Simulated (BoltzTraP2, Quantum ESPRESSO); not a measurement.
## Carriers in AlAs

Aim: where do the bands of AlAs have their extrema, how heavy are electrons and holes, and what Seebeck coefficient follows?

Program: Quantum ESPRESSO 7.5. Level of theory: DFT PBE, scalar-relativistic, plane waves, PseudoDojo norm-conserving pseudopotentials. Results are calculated unless marked as measured.

### Step 1. The starting structure

Symmetry: F-43m, No. 216, cubic system. The conventional cell has a = 5.661 Å, b = 5.661 Å, c = 5.661 Å, α = 90.00°, β = 90.00°, γ = 90.00°. Nearest to Al lie 4 As at 2.45 Å. As has 4 Al at 2.45 Å nearest. Farther neighbours are not listed.

Coordinates:

```cif
data_structure
_symmetry_space_group_name_H-M 'P 1'
_symmetry_Int_Tables_number 1
_cell_length_a 4.0028
_cell_length_b 4.0028
_cell_length_c 4.0028
_cell_angle_alpha 60.000
_cell_angle_beta 60.000
_cell_angle_gamma 60.000
_cell_volume 45.35
loop_
_atom_site_label
_atom_site_type_symbol
_atom_site_fract_x
_atom_site_fract_y
_atom_site_fract_z
_atom_site_occupancy
Al1 Al 0.00000 0.00000 0.00000 1
As2 As 0.75000 0.75000 0.75000 1
```

### Step 2. A first look on a coarse mesh

A cheap first run: it tells metal from semiconductor and sets the mesh and the occupations of what follows.

probe.in

```
&CONTROL
  calculation = 'scf'
  prefix      = 'x'
  outdir      = './tmp'
  pseudo_dir  = './pseudo'
  tprnfor     = .true.
  tstress     = .true.
  verbosity   = 'high'
/
&SYSTEM
  ibrav       = 0
  nat         = 2
  ntyp        = 2
  ecutwfc     = 84.0
  occupations = 'smearing'
  smearing    = 'gaussian'
  degauss     = 0.01
/
&ELECTRONS
  conv_thr         = 1.0d-07
  mixing_beta      = 0.7
  electron_maxstep = 100
/
ATOMIC_SPECIES
 Al     26.9815  Al.upf
 As     74.9216  As.upf
CELL_PARAMETERS angstrom
     0.000000000    2.830400000    2.830400000
     2.830400000    0.000000000    2.830400000
     2.830400000    2.830400000    0.000000000
ATOMIC_POSITIONS crystal
 Al     0.000000000   0.000000000   0.000000000
 As     0.750000000   0.750000000   0.750000000
K_POINTS automatic
 6 6 6 0 0 0
```

Run with:

```
> OMP_NUM_THREADS=1 mpirun -n 8 pw.x -nk 8 -in probe.in > probe.out
```

The program printed:

```text
Program PWSCF v.7.5

     This program is part of the open-source Quantum ESPRESSO suite
     for quantum simulation of materials; please cite
         "P. Giannozzi et al., J. Phys.:Condens. Matter 21 395502 (2009);
         "P. Giannozzi et al., J. Phys.:Condens. Matter 29 465901 (2017);
         "P. Giannozzi et al., J. Chem. Phys. 152 154105 (2020);
     in publications or presentations arising from this work. More details at

     Message from routine setup:
     using ibrav=0 with symmetry is DISCOURAGED, use correct ibrav instead

     G-vector sticks info
     --------------------
     sticks:   dense  smooth     PW     G-vecs:    dense   smooth      PW
     Sum        1333    1333    379                31879    31879    5029

     Using Slab Decomposition

     bravais-lattice index     =            0
     lattice parameter (alat)  =       7.5642  a.u.
     unit-cell volume          =     306.0343 (a.u.)^3
     number of atoms/cell      =            2
     number of atomic types    =            2
     number of electrons       =        18.00
     number of Kohn-Sham states=           13
     kinetic-energy cutoff     =      84.0000  Ry
     charge density cutoff     =     336.0000  Ry
     scf convergence threshold =      1.0E-07
     mixing beta               =       0.7000
     number of iterations used =            8  plain     mixing
     Exchange-correlation= PBE
                           (   1   4   3   4   0   0   0)

     celldm(1)=   7.564177  celldm(2)=   0.000000  celldm(3)=   0.000000
     celldm(4)=   0.000000  celldm(5)=   0.000000  celldm(6)=   0.000000

     crystal axes: (cart. coord. in units of alat)
               a(1) = (   0.000000   0.707107   0.707107 )
               a(2) = (   0.707107   0.000000   0.707107 )
               a(3) = (   0.707107   0.707107   0.000000 )

     reciprocal axes: (cart. coord. in units 2 pi/alat)
               b(1) = ( -0.707107  0.707107  0.707107 )
               b(2) = (  0.707107 -0.707107  0.707107 )
               b(3) = (  0.707107  0.707107 -0.707107 )

     PseudoPot. # 1 for Al read from file:
     ./pseudo/Al.upf
     Pseudo is Norm-conserving + core correction, Zval =  3.0
     Using radial grid of 1876 points,  6 beta functions with:
                l(1) =   0
                l(2) =   0
                l(3) =   1
                l(4) =   1
                l(5) =   2
                l(6) =   2

     PseudoPot. # 2 for As read from file:
     ./pseudo/As.upf
     Pseudo is Norm-conserving + core correction, Zval = 15.0
     Using radial grid of 1358 points,  6 beta functions with:
                l(1) =   0
                l(2) =   0
                l(3) =   1
                l(4) =   1
                l(5) =   2
                l(6) =   2

     atomic species   valence    mass     pseudopotential
     Al                3.00    26.98150     Al( 1.00)
     As               15.00    74.92160     As( 1.00)

     24 Sym. Ops. (no inversion) found

                                    s                        frac. trans.

      isym =  1     identity

 cryst.   s( 1) = (     1          0          0      )
                  (     0          1          0      )
                  (     0          0          1      )

 cart.    s( 1) = (  1.0000000 -0.0000000  0.0000000 )
                  ( -0.0000000  1.0000000  0.0000000 )
                  ( -0.0000000  0.0000000  1.0000000 )

      isym =  2     180 deg rotation - cart. axis [0,0,1]

 cryst.   s( 2) = (     0          1         -1      )
                  (     1          0         -1      )
                  (     0          0         -1      )

 cart.    s( 2) = ( -1.0000000  0.0000000  0.0000000 )
                  (  0.0000000 -1.0000000  0.0000000 )
                  (  0.0000000 -0.0000000  1.0000000 )

      isym =  3     180 deg rotation - cart. axis [0,1,0]

 cryst.   s( 3) = (     0         -1          1      )
                  (     0         -1          0      )
                  (     1         -1          0      )

 cart.    s( 3) = ( -1.0000000 -0.0000000 -0.0000000 )
                  (  0.0000000  1.0000000 -0.0000000 )
                  (  0.0000000  0.0000000 -1.0000000 )

      isym =  4     180 deg rotation - cart. axis [1,0,0]

 cryst.   s( 4) = (    -1          0          0      )
                  (    -1          0          1      )
                  (    -1          1          0      )

 cart.    s( 4) = (  1.0000000  0.0000000 -0.0000000 )
                  ( -0.0000000 -1.0000000 -0.0000000 )
                  ( -0.0000000 -0.0000000 -1.0000000 )

      isym =  5     120 deg rotation - cart. axis [-1,-1,-1]

 cryst.   s( 5) = (     0          0          1      )
[...]
cart.    s( 5) = (  0.0000000  1.0000000 -0.0000000 )
[...]
isym =  6     120 deg rotation - cart. axis [-1,1,1]

 cryst.   s( 6) = (     1         -1          0      )
[...]
cart.    s( 6) = ( -0.0000000 -1.0000000 -0.0000000 )
[...]
isym =  7     120 deg rotation - cart. axis [1,1,-1]

 cryst.   s( 7) = (    -1          1          0      )
[...]
cart.    s( 7) = ( -0.0000000  1.0000000  0.0000000 )
[...]
isym =  8     120 deg rotation - cart. axis [1,-1,1]

 cryst.   s( 8) = (     0          0         -1      )
[...]
cart.    s( 8) = (  0.0000000 -1.0000000  0.0000000 )
[...]
isym =  9     120 deg rotation - cart. axis [1,1,1]

 cryst.   s( 9) = (     0          1          0      )
[...]
cart.    s( 9) = ( -0.0000000  0.0000000  1.0000000 )
[...]
isym = 10     120 deg rotation - cart. axis [-1,1,-1]

 cryst.   s(10) = (    -1          0          1      )
[...]
cart.    s(10) = (  0.0000000 -0.0000000  1.0000000 )
[...]
isym = 11     120 deg rotation - cart. axis [1,-1,-1]

 cryst.   s(11) = (     1          0         -1      )
[...]
cart.    s(11) = (  0.0000000  0.0000000 -1.0000000 )
[...]
isym = 12     120 deg rotation - cart. axis [-1,-1,1]

 cryst.   s(12) = (     0         -1          0      )
[...]
cart.    s(12) = ( -0.0000000 -0.0000000 -1.0000000 )
[...]
isym = 13     inv. 180 deg rotation - cart. axis [1,1,0]

 cryst.   s(13) = (     1          0         -1      )
[...]
cart.    s(13) = (  0.0000000 -1.0000000  0.0000000 )
[...]
1.0000   0.0000   0.0000   0.0000   0.0000

          k = 0.2357 0.0000-0.0000 (  3947 PWs)   bands (ev):

   -27.9475 -27.9468 -27.9468 -27.9361 -27.9358  -5.0060   4.5008   5.7224
     5.7224   9.7966  10.4355  12.1300  12.1300

     occupation numbers
     1.0000   1.0000   1.0000   1.0000   1.0000   1.0000   1.0000   1.0000
     1.0000   0.0000   0.0000   0.0000   0.0000

          k = 0.3536 0.1179-0.1179 (  3970 PWs)   bands (ev):

   -27.9474 -27.9464 -27.9463 -27.9362 -27.9356  -4.4534   2.6630   5.0779
     5.2771   9.5954  11.0158  12.0705  12.7288

     occupation numbers
     1.0000   1.0000   1.0000   1.0000   1.0000   1.0000   1.0000   1.0000
     1.0000   0.0000   0.0000   0.0000   0.0000

          k =-0.2357-0.4714 0.4714 (  3982 PWs)   bands (ev):

   -27.9470 -27.9463 -27.9461 -27.9360 -27.9357  -3.8409   1.2455   4.3953
     5.2428   9.4743  11.2907  12.2915  13.6408

     occupation numbers
     1.0000   1.0000   1.0000   1.0000   1.0000   1.0000   1.0000   1.0000
     1.0000   0.0000   0.0000   0.0000   0.0000

          k =-0.1179-0.3536 0.3536 (  3981 PWs)   bands (ev):

   -27.9469 -27.9464 -27.9463 -27.9359 -27.9358  -4.0085   1.5955   4.1889
     5.6252   9.7904  11.3781  11.9550  13.9672

     occupation numbers
     1.0000   1.0000   1.0000   1.0000   1.0000   1.0000   1.0000   1.0000
     1.0000   0.0000   0.0000   0.0000   0.0000

          k = 0.0000-0.2357 0.2357 (  3983 PWs)   bands (ev):

[...]
occupation numbers
[...]
k = 0.4714 0.0000-0.0000 (  3992 PWs)   bands (ev):

[...]
occupation numbers
[...]
k =-0.1179-0.5893 0.5893 (  3996 PWs)   bands (ev):

[...]
occupation numbers
[...]
k =-0.0000-0.4714 0.4714 (  3977 PWs)   bands (ev):

[...]
occupation numbers
[...]
k =-0.7071 0.0000 0.0000 (  3984 PWs)   bands (ev):

   -27.9480 -27.9453 -27.9453 -27.9366 -27.9351  -3.3992   1.0796   4.3328
     4.3328   7.9414   8.8062  16.8307  16.8307

     occupation numbers
     1.0000   1.0000   1.0000   1.0000   1.0000   1.0000   1.0000   1.0000
     1.0000   0.0000   0.0000   0.0000   0.0000

          k =-0.2357-0.4714 0.7071 (  3985 PWs)   bands (ev):

   -27.9473 -27.9462 -27.9459 -27.9362 -27.9355  -3.8947   1.8694   3.7871
     4.8592  10.1771  11.0580  11.6682  14.4367

     occupation numbers
     1.0000   1.0000   1.0000   1.0000   1.0000   1.0000   1.0000   1.0000
     1.0000   0.0000   0.0000   0.0000   0.0000

          k =-0.1179-0.3536 0.5893 (  3968 PWs)   bands (ev):

   -27.9469 -27.9464 -27.9456 -27.9361 -27.9356  -3.5356   1.3866   3.3352
     4.4798  10.4425  11.0965  13.2216  13.9283

     occupation numbers
     1.0000   1.0000   1.0000   1.0000   1.0000   1.0000   1.0000   1.0000
     1.0000   0.0000   0.0000   0.0000   0.0000

          k =-0.7071 0.2357 0.0000 (  3980 PWs)   bands (ev):

   -27.9474 -27.9460 -27.9453 -27.9363 -27.9354  -3.3755   1.3172   3.5720
     3.8178   9.6783  10.6271  13.6331  14.3455

     occupation numbers
     1.0000   1.0000   1.0000   1.0000   1.0000   1.0000   1.0000   1.0000
     1.0000   0.0000   0.0000   0.0000   0.0000

     the Fermi energy is     7.2441 ev

!    total energy              =    -216.83889765 Ry
     estimated scf accuracy    <          8.8E-09 Ry
     smearing contrib. (-TS)   =      -0.00000000 Ry
     internal energy E=F+TS    =    -216.83889765 Ry

     The total energy is F=E-TS. E is the sum of the following terms:
     one-electron contribution =    -135.01452600 Ry
     hartree contribution      =      74.92402807 Ry
     xc contribution           =     -49.70967368 Ry
     ewald contribution        =    -107.03872604 Ry

     convergence has been achieved in   6 iterations

     Forces acting on atoms (cartesian axes, Ry/au):

     atom    1 type  1   force =     0.00000000    0.00000000    0.00000000
     atom    2 type  2   force =    -0.00000000   -0.00000000    0.00000000
     The non-local contrib.  to forces
     atom    1 type  1   force =    -0.00000000    0.00000000    0.00000000
     atom    2 type  2   force =     0.00000000    0.00000000    0.00000000
     The ionic contribution  to forces
     atom    1 type  1   force =     0.00000000    0.00000000    0.00000000
     atom    2 type  2   force =    -0.00000000    0.00000000    0.00000000
     The local contribution  to forces
     atom    1 type  1   force =    -0.00000000   -0.00000000   -0.00000000
     atom    2 type  2   force =    -0.00000000   -0.00000000   -0.00000000
     The core correction contribution to forces
     atom    1 type  1   force =     0.00000000   -0.00000000   -0.00000000
     atom    2 type  2   force =    -0.00000000   -0.00000000   -0.00000000
     The Hubbard contrib.    to forces
     atom    1 type  1   force =     0.00000000    0.00000000    0.00000000
     atom    2 type  2   force =     0.00000000    0.00000000    0.00000000
     The SCF correction term to forces
     atom    1 type  1   force =     0.00000000    0.00000000    0.00000000
     atom    2 type  2   force =     0.00000000   -0.00000000   -0.00000000

     Total force =     0.000000     Total SCF correction =     0.000000

     Computing stress (Cartesian axis) and pressure

          total   stress  (Ry/bohr**3)                   (kbar)     P=       25.61
   0.00017412  -0.00000000  -0.00000000           25.61       -0.00       -0.00
  -0.00000000   0.00017412  -0.00000000           -0.00       25.61       -0.00
  -0.00000000  -0.00000000   0.00017412           -0.00       -0.00       25.61

     kinetic stress (kbar)  49356.09     -0.00     -0.00
                               -0.00  49356.09      0.00
                               -0.00      0.00  49356.09

     local   stress (kbar)  -3101.72     -0.00      0.00
                               -0.00  -3101.72     -0.00
                                0.00     -0.00  -3101.72

     nonloc. stress (kbar) -35366.05      0.00      0.00
                                0.00 -35366.05     -0.00
                                0.00     -0.00 -35366.05

     hartree stress (kbar)  12004.87     -0.00      0.00
                               -0.00  12004.87     -0.00
                                0.00     -0.00  12004.87

     exc-cor stress (kbar)   7125.72     -0.00      0.00
                               -0.00   7125.72      0.00
                                0.00      0.00   7125.72

     corecor stress (kbar) -12842.78     -0.00      0.00
                               -0.00 -12842.78      0.00
                                0.00      0.00 -12842.78

     ewald   stress (kbar) -17150.52      0.00      0.00
                                0.00 -17150.52      0.00
                                0.00      0.00 -17150.52

     hubbard stress (kbar)      0.00      0.00      0.00
                                0.00      0.00      0.00
                                0.00      0.00      0.00

     DFT-D   stress (kbar)      0.00      0.00      0.00
[...]
XDM     stress (kbar)      0.00      0.00      0.00
[...]
dft-nl  stress (kbar)      0.00      0.00      0.00
                                0.00      0.00      0.00
                                0.00      0.00      0.00

     TS-vdW  stress (kbar)      0.00      0.00      0.00
                                0.00      0.00      0.00
                                0.00      0.00      0.00

     MDB     stress (kbar)      0.00      0.00      0.00
                                0.00      0.00      0.00
                                0.00      0.00      0.00

     3D-RISM stress (kbar)      0.00      0.00      0.00
                                0.00      0.00      0.00
                                0.00      0.00      0.00

     Writing all to output data dir ./tmp/x.save/ :
     XML data file, charge density, pseudopotentials, collected wavefunctions

   JOB DONE.
```

Wall time 7.3 s (8 MPI ranks of Arm Neoverse N1, shared host); peak memory 0.08 GiB.

This step gave:

```yaml
free_energy: -2950.2435 eV
energy_per_atom: -1475.1217 eV
volume_per_atom: 22.67 Å³
pressure: 2.561 GPa
gap_on_the_ground_state_mesh: 1.436 eV
```

The cell starts compressed (2.6 GPa), and the mesh shows a gap of 1.44 eV.

(Continued in part 2 of 4.)

[Launcher and loader lines and one remark on files are left out of these logs.]

[Logs are printed without paths, hosts, clocks, repeated set-up lines and the standing remarks that a program may print on its own settings, such as how far it seeks lower states.]

[Hosts, paths, dates, database ids (printed as entryN), source tags and the programs' standing remarks are cut or masked in the printed files.]
